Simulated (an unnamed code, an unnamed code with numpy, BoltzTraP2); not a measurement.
```
! title: What limits the mobility in GaN
! method: DFT LDA, scalar-relativistic, plane waves, PAW
! program: the unnamed code and the unnamed code with numpy post-processing
! settings of one run: cutoff 420 eV, 14×14×14 k-mesh, fixed occupations
! cost: 3 runs, 27 s in all on 2 threads of Intel Xeon 6975P-C (Granite Rapids), shared host (the runs of this entry)
! notes: The continuum model cannot tell whether a carrier traps itself on a few atoms, as holes do in many halides and oxides. These are closed-form models on parabolic, isotropic bands, good for trends. They leave out intervalley, optical deformation and piezoelectric scattering, so where polar coupling is weak the mobilities can be several times too high, for holes up to ten times. Semilocal functionals usually give gaps that are too small, and light masses that are too light along with them. Spin–orbit coupling is left out, which can shift and split bands of the heavier elements.
! electron polaron: α = 0.693, binding 57.2 meV, Hellwarth mobility (polar modes) 342 cm²/Vs at 300 K
! hole polaron: α = 1.45, binding 121 meV, Hellwarth mobility (polar modes) 50.4 cm²/Vs at 300 K
! electron hydrogenic level: 1.14 meV, effective-mass donor or acceptor, conductivity mass and static constant
! electron bohr radius: 120 Å
! hole hydrogenic level: 3.15 meV, effective-mass donor or acceptor, conductivity mass and static constant
! hole bohr radius: 43.8 Å
! Fröhlich estimate of the gap shift: -174.5 meV, zero-point, weak-coupling estimate
! Wannier exciton binding: 36.4, 0.839 meV, with eps_inf and with eps_static
CELL_PARAMETERS angstrom
0.00000 2.09050 2.09050
2.09050 0.00000 2.09050
2.09050 2.09050 0.00000
ATOMIC_POSITIONS crystal
Ga 0.00000 0.00000 0.00000
N 0.50000 0.50000 0.50000
```

[Launcher and loader lines and one remark on files are left out of these logs.]

[Logs are printed without paths, hosts, clocks, repeated set-up lines and the standing remarks that a program may print on its own settings, such as how far it seeks lower states.]

[Hosts, paths, dates, database ids (printed as entryN), source tags and the programs' standing remarks are cut or masked in the printed files.]
